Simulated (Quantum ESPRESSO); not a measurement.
## AlP: band edges against volume

How do the gap and the masses of AlP follow its volume? The cell was relaxed beforehand at this level; its volume lies 0.9 % over that of the starting entry.

Method: DFT PBEsol, scalar-relativistic, plane waves, GBRV ultrasoft pseudopotentials, in Quantum ESPRESSO 7.5.

This is a report of a sequence of runs, with most program output left out.

The database entry behind the starting cell differs from later determinations by our own check (0.1 to 0.3 % short, probably kX units), so it need not match the best structure at ambient conditions.

## 1. The structure

Symmetry: F-43m, No. 216, cubic system. Conventional cell: a = 5.468 Å, b = 5.468 Å, c = 5.468 Å, α = 90.00°, β = 90.00°, γ = 90.00°. Al has 4 P at 2.37 Å nearest. P has 4 Al at 2.37 Å nearest. Farther neighbours are not listed.

## 2. Ground state

The ground state of the cell from which the strained cells are made.

File scf.in:

```
&control
   calculation = 'scf'
   prefix = 'x'
   outdir = './tmp'
   pseudo_dir = './pseudo'
   tprnfor = .true.
   tstress = .true.
/
&system
   ibrav = 0
   nat = 2
   ntyp = 2
   ecutwfc = 40.0
   ecutrho = 240.0
   occupations = 'fixed'
   nbnd = 6
/
&electrons
   conv_thr = 1.0d-12
   mixing_beta = 0.7
   electron_maxstep = 100
/
ATOMIC_SPECIES
 Al     26.9815  Al.upf
 P      30.9738  P.upf
CELL_PARAMETERS angstrom
     0.000000000    2.733780224    2.733780224
     2.733780224    0.000000000    2.733780224
     2.733780224    2.733780224    0.000000000
ATOMIC_POSITIONS crystal
 Al     0.000000000   0.000000000   0.000000000
 P      0.750000000   0.750000000   0.750000000
K_POINTS automatic
 8 8 8 0 0 0
```

Run with:

```sh
$ OMP_NUM_THREADS=1 mpirun -n 3 pw.x -nk 3 -in scf.in > scf.out
```

Wall time 4.1 s (3 MPI ranks of Intel Xeon at 2.80GHz (Skylake/Cascade Lake), shared host); peak memory 0.08 GiB; 12 s of CPU time.

Numbers from this step:

```
free energy                  : -302.4192 eV
energy per atom              : -151.2096 eV
volume per atom              : 20.43 Å³
pressure                     : 0.001 GPa
gap on the ground-state mesh : 1.449 eV
```

At this level the gap is 1.45 eV on the k-mesh of the self-consistent run, which can miss the band edges.

## 3. Cell, V/V0 = 1

The unstrained member of the series.

Edit scf.in of step 2 so:

```diff
@@ -14,7 +14,8 @@
    ecutrho = 240.0
-   occupations = 'fixed'
-   nbnd = 6
+   occupations = 'smearing'
+   smearing = 'gaussian'
+   degauss = 0.001
 /
 &electrons
-   conv_thr = 1.0d-12
+   conv_thr = 1.0d-10
    mixing_beta = 0.7
```

The job ended after 3.9 s (3 MPI ranks; peak memory 0.08 GiB).

The pressure is 0.00 GPa.

The run ends at a pressure of 0.00 GPa.

## 4. Band edges, V/V0 = 1

The curvature is taken from levels at small steps around each extremum, in 13 directions and at two step lengths.

File bands.in:

```
&control
  verbosity = 'high'
   calculation = 'bands'
   prefix = 'x'
   outdir = './tmp'
   pseudo_dir = './pseudo'
/
&system
  nbnd = 12
   ibrav = 0
   nat = 2
   ntyp = 2
   ecutwfc = 40.0
   ecutrho = 240.0
   occupations = 'smearing'
   smearing = 'gaussian'
   degauss = 0.001
/
&electrons
  diago_full_acc = .true.
  diago_thr_init = 1.0d-9
   conv_thr = 1.0d-10
   mixing_beta = 0.7
   electron_maxstep = 100
/
ATOMIC_SPECIES
 Al     26.9815  Al.upf
 P      30.9738  P.upf
CELL_PARAMETERS angstrom
     0.000000000    2.733780224    2.733780224
     2.733780224    0.000000000    2.733780224
     2.733780224    2.733780224    0.000000000
ATOMIC_POSITIONS crystal
 Al     0.000000000   0.000000000   0.000000000
 P      0.750000000   0.750000000   0.750000000
K_POINTS crystal
 106
   0.000000000 -0.500000000 -0.500000000 1
   0.000000000 -0.482596215 -0.482596215 1
   0.017403785 -0.500000000 -0.482596215 1
   0.017403785 -0.482596215 -0.500000000 1
   0.012306335 -0.487693665 -0.475387331 1
  -0.012306335 -0.487693665 -0.500000000 1
   0.012306335 -0.475387331 -0.487693665 1
  -0.012306335 -0.500000000 -0.487693665 1
      [... 98 more points cut here ...]
```

Run with:

```sh
$ OMP_NUM_THREADS=1 mpirun -n 3 pw.x -nk 3 -in bands.in > bands.out
```

The job ended after 10 s (3 MPI ranks; peak memory 0.08 GiB).

Principal masses from central differences at 0.008 and 0.03 1/Å; none where several bands meet, where no mass tensor could be fitted or where the gap at the point is too small for a parabola; 0.04 and 0.08 1/Å away from Γ, extrapolated to zero step, since the plane-wave count jumps with k. Band extrema:

| band | point | k1 | k2 | k3 | valleys in the zone | degeneracy | E - E_VBM (eV) | direct gap there (eV) | m1 (m_e) | m2 (m_e) | m3 (m_e) | DOS mass of one valley (m_e) | conductivity mass (m_e) | non-parabolicity (1/eV) |
| --- | --- | --- | --- | --- | --- | --- | --- | --- | --- | --- | --- | --- | --- | --- |
| conduction | X | 0 | -0.5 | -0.5 | 3 | 1 | 1.449 | 3.583 | 0.243 | 0.243 | 0.779 | 0.358 | 0.315 | - |
| valence | Γ | 0 | 0 | 0 | 1 | 3 | 0 | 3.133 | - | - | - | - | - | - |

The gap is 1.449 eV. Spin–orbit coupling, left out, would remix the top valence bands.

## 5. Cell, V/V0 = 0.98

The volume is imposed; shape and ions relax where symmetry leaves them free.

The cell differs from the one that the last finished run ended in (a 3.866 → 3.840 Å, b 3.866 → 3.840 Å, c 3.866 → 3.840 Å).

Edit scf.in of step 3 so:

```diff
@@ -27,5 +27,5 @@
 CELL_PARAMETERS angstrom
-     0.000000000    2.733780224    2.733780224
-     2.733780224    0.000000000    2.733780224
-     2.733780224    2.733780224    0.000000000
+     0.000000000    2.715432153    2.715432153
+     2.715432153    0.000000000    2.715432153
+     2.715432153    2.715432153    0.000000000
 ATOMIC_POSITIONS crystal
```

Run with:

```sh
$ OMP_NUM_THREADS=1 mpirun -n 3 pw.x -nk 3 -in scf.in > scf.out
```

Elapsed: 3.8 s, on 3 MPI ranks; peak memory 0.19 GiB; 11 s of CPU time.

The pressure is 1.83 GPa.

The run ends at a pressure of 1.83 GPa.

## 6. Band edges, V/V0 = 0.98

File bands.in:

```
&control
  verbosity = 'high'
   calculation = 'bands'
   prefix = 'x'
   outdir = './tmp'
   pseudo_dir = './pseudo'
/
&system
  nbnd = 12
   ibrav = 0
   nat = 2
   ntyp = 2
   ecutwfc = 40.0
   ecutrho = 240.0
   occupations = 'smearing'
   smearing = 'gaussian'
   degauss = 0.001
/
&electrons
  diago_full_acc = .true.
  diago_thr_init = 1.0d-9
   conv_thr = 1.0d-10
   mixing_beta = 0.7
   electron_maxstep = 100
/
ATOMIC_SPECIES
 Al     26.9815  Al.upf
 P      30.9738  P.upf
CELL_PARAMETERS angstrom
     0.000000000    2.715432153    2.715432153
     2.715432153    0.000000000    2.715432153
     2.715432153    2.715432153    0.000000000
ATOMIC_POSITIONS crystal
 Al     0.000000000   0.000000000   0.000000000
 P      0.750000000   0.750000000   0.750000000
K_POINTS crystal
 106
   0.000000000  0.500000000  0.500000000 1
   0.000000000  0.517286978  0.517286978 1
   0.017286978  0.500000000  0.517286978 1
   0.017286978  0.517286978  0.500000000 1
   0.012223739  0.512223739  0.524447479 1
  -0.012223739  0.512223739  0.500000000 1
   0.012223739  0.524447479  0.512223739 1
  -0.012223739  0.500000000  0.512223739 1
      [... 98 more points cut here ...]
```

Run with:

```sh
$ OMP_NUM_THREADS=1 mpirun -n 3 pw.x -nk 3 -in bands.in > bands.out
```

It took 10 s on 3 MPI ranks; peak memory 0.19 GiB.

Principal masses from central differences at 0.008 and 0.03 1/Å; none where several bands meet, where no mass tensor could be fitted or where the gap at the point is too small for a parabola; 0.04 and 0.08 1/Å away from Γ, extrapolated to zero step, since the plane-wave count jumps with k. Band extrema:

| band | point | k1 | k2 | k3 | valleys in the zone | degeneracy | E - E_VBM (eV) | direct gap there (eV) | m1 (m_e) | m2 (m_e) | m3 (m_e) | DOS mass of one valley (m_e) | conductivity mass (m_e) | non-parabolicity (1/eV) |
| --- | --- | --- | --- | --- | --- | --- | --- | --- | --- | --- | --- | --- | --- | --- |
| conduction | X | 0 | 0.5 | 0.5 | 3 | 1 | 1.409 | 3.586 | 0.24 | 0.24 | 0.764 | 0.353 | 0.311 | - |
| valence | Γ | 0 | 0 | 0 | 1 | 3 | 0 | 3.302 | - | - | - | - | - | - |

The gap is 1.409 eV, -40 meV against the first member of the series.

## 7. Cell, V/V0 = 1.02

The cell differs from the one that the last finished run ended in (a 3.840 → 3.892 Å, b 3.840 → 3.892 Å, c 3.840 → 3.892 Å).

Edit scf.in of step 5 so:

```diff
@@ -27,5 +27,5 @@
 CELL_PARAMETERS angstrom
-     0.000000000    2.715432153    2.715432153
-     2.715432153    0.000000000    2.715432153
-     2.715432153    2.715432153    0.000000000
+     0.000000000    2.751885256    2.751885256
+     2.751885256    0.000000000    2.751885256
+     2.751885256    2.751885256    0.000000000
 ATOMIC_POSITIONS crystal
```

Run with:

```sh
$ OMP_NUM_THREADS=1 mpirun -n 3 pw.x -nk 3 -in scf.in > scf.out
```

Wall time 4.1 s (3 MPI ranks); peak memory 0.19 GiB.

The pressure is -1.65 GPa.

The run ends at a pressure of -1.65 GPa.

## 8. Band edges, V/V0 = 1.02

File bands.in:

```
&control
  verbosity = 'high'
   calculation = 'bands'
   prefix = 'x'
   outdir = './tmp'
   pseudo_dir = './pseudo'
/
&system
  nbnd = 12
   ibrav = 0
   nat = 2
   ntyp = 2
   ecutwfc = 40.0
   ecutrho = 240.0
   occupations = 'smearing'
   smearing = 'gaussian'
   degauss = 0.001
/
&electrons
  diago_full_acc = .true.
  diago_thr_init = 1.0d-9
   conv_thr = 1.0d-10
   mixing_beta = 0.7
   electron_maxstep = 100
/
ATOMIC_SPECIES
 Al     26.9815  Al.upf
 P      30.9738  P.upf
CELL_PARAMETERS angstrom
     0.000000000    2.751885256    2.751885256
     2.751885256    0.000000000    2.751885256
     2.751885256    2.751885256    0.000000000
ATOMIC_POSITIONS crystal
 Al     0.000000000   0.000000000   0.000000000
 P      0.750000000   0.750000000   0.750000000
K_POINTS crystal
 106
   0.000000000  0.500000000  0.500000000 1
   0.000000000  0.517519046  0.517519046 1
   0.017519046  0.500000000  0.517519046 1
   0.017519046  0.517519046  0.500000000 1
   0.012387836  0.512387836  0.524775672 1
  -0.012387836  0.512387836  0.500000000 1
   0.012387836  0.524775672  0.512387836 1
  -0.012387836  0.500000000  0.512387836 1
      [... 98 more points cut here ...]
```

Run with:

```sh
$ OMP_NUM_THREADS=1 mpirun -n 3 pw.x -nk 3 -in bands.in > bands.out
```

The job ended after 11 s (3 MPI ranks; peak memory 0.19 GiB).

Principal masses from central differences at 0.008 and 0.03 1/Å; none where several bands meet, where no mass tensor could be fitted or where the gap at the point is too small for a parabola; 0.04 and 0.08 1/Å away from Γ, extrapolated to zero step, since the plane-wave count jumps with k. Band extrema:

| band | point | k1 | k2 | k3 | valleys in the zone | degeneracy | E - E_VBM (eV) | direct gap there (eV) | m1 (m_e) | m2 (m_e) | m3 (m_e) | DOS mass of one valley (m_e) | conductivity mass (m_e) | non-parabolicity (1/eV) |
| --- | --- | --- | --- | --- | --- | --- | --- | --- | --- | --- | --- | --- | --- | --- |
| conduction | X | 0 | 0.5 | 0.5 | 3 | 1 | 1.487 | 3.58 | 0.245 | 0.245 | 0.795 | 0.363 | 0.319 | - |
| valence | Γ | 0 | 0 | 0 | 1 | 3 | 0 | 2.968 | - | - | - | - | - | - |

The gap is 1.487 eV, +38 meV against the first member of the series.

## 9. Cell, V/V0 = 0.96

The cell differs from the one that the last finished run ended in (a 3.892 → 3.814 Å, b 3.892 → 3.814 Å, c 3.892 → 3.814 Å).

Edit scf.in of step 7 so:

```diff
@@ -27,5 +27,5 @@
 CELL_PARAMETERS angstrom
-     0.000000000    2.751885256    2.751885256
-     2.751885256    0.000000000    2.751885256
-     2.751885256    2.751885256    0.000000000
+     0.000000000    2.696832719    2.696832719
+     2.696832719    0.000000000    2.696832719
+     2.696832719    2.696832719    0.000000000
 ATOMIC_POSITIONS crystal
```

Run with:

```sh
$ OMP_NUM_THREADS=1 mpirun -n 3 pw.x -nk 3 -in scf.in > scf.out
```

Run time: 3.8 s. Hardware: 3 MPI ranks; peak memory 0.19 GiB; 11 s of CPU time.

The pressure is 3.86 GPa.

The run ends at a pressure of 3.86 GPa.

## 10. Band edges, V/V0 = 0.96

File bands.in:

```
&control
  verbosity = 'high'
   calculation = 'bands'
   prefix = 'x'
   outdir = './tmp'
   pseudo_dir = './pseudo'
/
&system
  nbnd = 12
   ibrav = 0
   nat = 2
   ntyp = 2
   ecutwfc = 40.0
   ecutrho = 240.0
   occupations = 'smearing'
   smearing = 'gaussian'
   degauss = 0.001
/
&electrons
  diago_full_acc = .true.
  diago_thr_init = 1.0d-9
   conv_thr = 1.0d-10
   mixing_beta = 0.7
   electron_maxstep = 100
/
ATOMIC_SPECIES
 Al     26.9815  Al.upf
 P      30.9738  P.upf
CELL_PARAMETERS angstrom
     0.000000000    2.696832719    2.696832719
     2.696832719    0.000000000    2.696832719
     2.696832719    2.696832719    0.000000000
ATOMIC_POSITIONS crystal
 Al     0.000000000   0.000000000   0.000000000
 P      0.750000000   0.750000000   0.750000000
K_POINTS crystal
 106
   0.000000000  0.500000000  0.500000000 1
   0.000000000  0.517168570  0.517168570 1
   0.017168570  0.500000000  0.517168570 1
   0.017168570  0.517168570  0.500000000 1
   0.012140012  0.512140012  0.524280025 1
  -0.012140012  0.512140012  0.500000000 1
   0.012140012  0.524280025  0.512140012 1
  -0.012140012  0.500000000  0.512140012 1
      [... 98 more points cut here ...]
```

Run with:

```sh
$ OMP_NUM_THREADS=1 mpirun -n 3 pw.x -nk 3 -in bands.in > bands.out
```

The job ended after 12 s (3 MPI ranks; peak memory 0.19 GiB).

Principal masses from central differences at 0.008 and 0.03 1/Å; none where several bands meet, where no mass tensor could be fitted or where the gap at the point is too small for a parabola; 0.04 and 0.08 1/Å away from Γ, extrapolated to zero step, since the plane-wave count jumps with k. Band extrema:

| band | point | k1 | k2 | k3 | valleys in the zone | degeneracy | E - E_VBM (eV) | direct gap there (eV) | m1 (m_e) | m2 (m_e) | m3 (m_e) | DOS mass of one valley (m_e) | conductivity mass (m_e) | non-parabolicity (1/eV) |
| --- | --- | --- | --- | --- | --- | --- | --- | --- | --- | --- | --- | --- | --- | --- |
| conduction | X | 0 | 0.5 | 0.5 | 3 | 1 | 1.367 | 3.589 | 0.237 | 0.237 | 0.75 | 0.348 | 0.307 | - |
| valence | Γ | 0 | 0 | 0 | 1 | 3 | 0 | 3.476 | - | - | - | - | - | - |

The gap is 1.367 eV, -82 meV against the first member of the series.

## 11. Cell, V/V0 = 1.04

The cell differs from the one that the last finished run ended in (a 3.814 → 3.917 Å, b 3.814 → 3.917 Å, c 3.814 → 3.917 Å).

Edit scf.in of step 9 so:

```diff
@@ -27,5 +27,5 @@
 CELL_PARAMETERS angstrom
-     0.000000000    2.696832719    2.696832719
-     2.696832719    0.000000000    2.696832719
-     2.696832719    2.696832719    0.000000000
+     0.000000000    2.769755142    2.769755142
+     2.769755142    0.000000000    2.769755142
+     2.769755142    2.769755142    0.000000000
 ATOMIC_POSITIONS crystal
```

Run with:

```sh
$ OMP_NUM_THREADS=1 mpirun -n 3 pw.x -nk 3 -in scf.in > scf.out
```

The job ended after 5.1 s (3 MPI ranks; peak memory 0.2 GiB).

The pressure is -3.14 GPa.

The run ends at a pressure of -3.14 GPa.

## 12. Band edges, V/V0 = 1.04

File bands.in:

```
&control
  verbosity = 'high'
   calculation = 'bands'
   prefix = 'x'
   outdir = './tmp'
   pseudo_dir = './pseudo'
/
&system
  nbnd = 12
   ibrav = 0
   nat = 2
   ntyp = 2
   ecutwfc = 40.0
   ecutrho = 240.0
   occupations = 'smearing'
   smearing = 'gaussian'
   degauss = 0.001
/
&electrons
  diago_full_acc = .true.
  diago_thr_init = 1.0d-9
   conv_thr = 1.0d-10
   mixing_beta = 0.7
   electron_maxstep = 100
/
ATOMIC_SPECIES
 Al     26.9815  Al.upf
 P      30.9738  P.upf
CELL_PARAMETERS angstrom
     0.000000000    2.769755142    2.769755142
     2.769755142    0.000000000    2.769755142
     2.769755142    2.769755142    0.000000000
ATOMIC_POSITIONS crystal
 Al     0.000000000   0.000000000   0.000000000
 P      0.750000000   0.750000000   0.750000000
K_POINTS crystal
 106
   0.000000000  0.500000000  0.500000000 1
   0.000000000  0.517632809  0.517632809 1
   0.017632809  0.500000000  0.517632809 1
   0.017632809  0.517632809  0.500000000 1
   0.012468279  0.512468279  0.524936557 1
  -0.012468279  0.512468279  0.500000000 1
   0.012468279  0.524936557  0.512468279 1
  -0.012468279  0.500000000  0.512468279 1
      [... 98 more points cut here ...]
```

Run with:

```sh
$ OMP_NUM_THREADS=1 mpirun -n 3 pw.x -nk 3 -in bands.in > bands.out
```

Run time: 15 s. Hardware: 3 MPI ranks; peak memory 0.2 GiB; 43 s of CPU time.

Principal masses from central differences at 0.008 and 0.03 1/Å; none where several bands meet, where no mass tensor could be fitted or where the gap at the point is too small for a parabola; 0.04 and 0.08 1/Å away from Γ, extrapolated to zero step, since the plane-wave count jumps with k. Band extrema:

| band | point | k1 | k2 | k3 | valleys in the zone | degeneracy | E - E_VBM (eV) | direct gap there (eV) | m1 (m_e) | m2 (m_e) | m3 (m_e) | DOS mass of one valley (m_e) | conductivity mass (m_e) | non-parabolicity (1/eV) |
| --- | --- | --- | --- | --- | --- | --- | --- | --- | --- | --- | --- | --- | --- | --- |
| conduction | X | 0 | 0.5 | 0.5 | 3 | 1 | 1.523 | 3.575 | 0.248 | 0.248 | 0.812 | 0.368 | 0.323 | - |
| valence | Γ | 0 | 0 | 0 | 1 | 3 | 0 | 2.808 | - | - | - | - | - | - |

The gap is 1.523 eV, +73 meV against the first member of the series.

## 13. Cell, V/V0 = 0.94

The cell differs from the one that the last finished run ended in (a 3.917 → 3.787 Å, b 3.917 → 3.787 Å, c 3.917 → 3.787 Å).

Edit scf.in of step 11 so:

```diff
@@ -27,5 +27,5 @@
 CELL_PARAMETERS angstrom
-     0.000000000    2.769755142    2.769755142
-     2.769755142    0.000000000    2.769755142
-     2.769755142    2.769755142    0.000000000
+     0.000000000    2.677973132    2.677973132
+     2.677973132    0.000000000    2.677973132
+     2.677973132    2.677973132    0.000000000
 ATOMIC_POSITIONS crystal
```

Run with:

```sh
$ OMP_NUM_THREADS=1 mpirun -n 3 pw.x -nk 3 -in scf.in > scf.out
```

Elapsed: 4.9 s, on 3 MPI ranks; peak memory 0.21 GiB.

The pressure is 6.11 GPa.

The run ends at a pressure of 6.11 GPa.

## 14. Band edges, V/V0 = 0.94

File bands.in:

```
&control
  verbosity = 'high'
   calculation = 'bands'
   prefix = 'x'
   outdir = './tmp'
   pseudo_dir = './pseudo'
/
&system
  nbnd = 12
   ibrav = 0
   nat = 2
   ntyp = 2
   ecutwfc = 40.0
   ecutrho = 240.0
   occupations = 'smearing'
   smearing = 'gaussian'
   degauss = 0.001
/
&electrons
  diago_full_acc = .true.
  diago_thr_init = 1.0d-9
   conv_thr = 1.0d-10
   mixing_beta = 0.7
   electron_maxstep = 100
/
ATOMIC_SPECIES
 Al     26.9815  Al.upf
 P      30.9738  P.upf
CELL_PARAMETERS angstrom
     0.000000000    2.677973132    2.677973132
     2.677973132    0.000000000    2.677973132
     2.677973132    2.677973132    0.000000000
ATOMIC_POSITIONS crystal
 Al     0.000000000   0.000000000   0.000000000
 P      0.750000000   0.750000000   0.750000000
K_POINTS crystal
 106
   0.000000000  0.500000000  0.500000000 1
   0.000000000  0.517048506  0.517048506 1
   0.017048506  0.500000000  0.517048506 1
   0.017048506  0.517048506  0.500000000 1
   0.012055115  0.512055115  0.524110229 1
  -0.012055115  0.512055115  0.500000000 1
   0.012055115  0.524110229  0.512055115 1
  -0.012055115  0.500000000  0.512055115 1
      [... 98 more points cut here ...]
```

Run with:

```sh
$ OMP_NUM_THREADS=1 mpirun -n 3 pw.x -nk 3 -in bands.in > bands.out
```

Run time: 15 s. Hardware: 3 MPI ranks; peak memory 0.21 GiB; 44 s of CPU time.

Principal masses from central differences at 0.008 and 0.03 1/Å; none where several bands meet, where no mass tensor could be fitted or where the gap at the point is too small for a parabola; 0.04 and 0.08 1/Å away from Γ, extrapolated to zero step, since the plane-wave count jumps with k. Band extrema:

| band | point | k1 | k2 | k3 | valleys in the zone | degeneracy | E - E_VBM (eV) | direct gap there (eV) | m1 (m_e) | m2 (m_e) | m3 (m_e) | DOS mass of one valley (m_e) | conductivity mass (m_e) | non-parabolicity (1/eV) |
| --- | --- | --- | --- | --- | --- | --- | --- | --- | --- | --- | --- | --- | --- | --- |
| conduction | X | 0 | 0.5 | 0.5 | 3 | 1 | 1.323 | 3.59 | 0.234 | 0.234 | 0.737 | 0.343 | 0.303 | - |
| valence | Γ | 0 | 0 | 0 | 1 | 3 | 0 | 3.656 | - | - | - | - | - | - |

The gap is 1.323 eV, -127 meV against the first member of the series.

## 15. Cell, V/V0 = 1.06

The cell differs from the one that the last finished run ended in (a 3.787 → 3.942 Å, b 3.787 → 3.942 Å, c 3.787 → 3.942 Å).

Edit scf.in of step 13 so:

```diff
@@ -27,5 +27,5 @@
 CELL_PARAMETERS angstrom
-     0.000000000    2.677973132    2.677973132
-     2.677973132    0.000000000    2.677973132
-     2.677973132    2.677973132    0.000000000
+     0.000000000    2.787397370    2.787397370
+     2.787397370    0.000000000    2.787397370
+     2.787397370    2.787397370    0.000000000
 ATOMIC_POSITIONS crystal
```

Run with:

```sh
$ OMP_NUM_THREADS=1 mpirun -n 3 pw.x -nk 3 -in scf.in > scf.out
```

Wall time 5.5 s (3 MPI ranks); peak memory 0.21 GiB.

The pressure is -4.49 GPa.

The run ends at a pressure of -4.49 GPa.

(Part 1 of 2 ends here.)

[Launcher and loader lines and one remark on files are left out of these logs.]

[Logs are printed without paths, hosts, clocks, repeated set-up lines and the standing remarks that a program may print on its own settings, such as how far it seeks lower states.]

[Hosts, paths, dates, database ids (printed as entryN), source tags and the programs' standing remarks are cut or masked in the printed files.]
